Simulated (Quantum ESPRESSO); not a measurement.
# Calculated records

### Magnetic state of ZrMnP from several starts

Symmetry: Pnma, No. 62, orthorhombic system. The conventional cell has a = 6.448 Å, b = 3.631 Å, c = 7.588 Å, α = 90.00°, β = 90.00°, γ = 90.00°. Nearest to Zr lie 5 P at 2.67 to 2.75 Å and 5 Mn at 2.91 to 2.99 Å. Mn has 4 P at 2.40 to 2.51 Å and 2 Mn at 2.67 Å and 5 Zr at 2.91 to 2.99 Å nearest. Nearest to P lie 4 Mn at 2.40 to 2.51 Å and 5 Zr at 2.67 to 2.75 Å. Farther neighbours are not listed.

```
Zr Mn P
1.0
     6.44844    0.00000    0.00000
     0.00000    3.63143    0.00000
     0.00000    0.00000    7.58773
Zr Mn P
4 4 4
Cartesian
  0.2128 0.9079 2.4576
  3.4370 0.9079 1.3363
  3.0114 2.7236 6.2514
  6.2357 2.7236 5.1302
  5.5793 2.7236 0.4545
  4.0934 0.9079 4.2484
  2.3550 2.7236 3.3393
  0.8692 0.9079 7.1332
  4.9340 0.9079 6.6184
  1.7098 0.9079 4.7632
  1.5144 2.7236 0.9693
  4.7387 2.7236 2.8245
```

| Quantity | Value |
| --- | --- |
| method | PBEsol; plane waves with GBRV 1.5 PBEsol potentials, no spin-orbit coupling, projections on orthogonalised atomic orbitals (and 2 further levels or steps) |
| program | Quantum ESPRESSO 7.5 |
| settings of one run | GBRV 1.5 PBEsol, cutoff 544.23 eV, 4×8×4 k-mesh, 92 bands, fermi-dirac occupations, smearing width 0.1 eV, collinear spin, SCF threshold 2.40e-8, starting moments 0 0 0 0 3.5 3.5 3.5 3.5 0 0 0 0 μB |
| cost | 5 runs, 12 min in all on 4 MPI ranks of AMD EPYC 9R45, shared host (the runs of this entry) |
| notes | Only these 3 starts were compared; other wavevectors, canted and longer-period orders were not. |
| lowest state found | ferromagnetic (from ferro ++++) |
| largest site moment | 1.99 μB |
| next state with moments | antiferromagnetic, 23.9 meV a seeded atom higher |

The smearing terms TS of the orders run from 43 to 103 meV a seeded atom, so the differences would change at a smaller width: an order with a larger TS is lowered more by the smearing. The largest moment reads 1.99 μB in the sphere and 2.18 μB by Löwdin projection; a site moment hangs on how space is shared out.

[Logs and program files are shortened in this print: banners, set-up blocks, solver, clock and traceback lines can be left out without a mark of their own.]

[Logs are printed without paths, hosts, clocks, repeated set-up lines and the standing remarks that a program may print on its own settings, such as how far it seeks lower states.]

[Hosts, paths, dates, database ids (printed as entryN), source tags and the programs' standing remarks are cut or masked in the printed files.]

[Where a cell is said to come from a database of computed structures, the database is the Materials Project.]
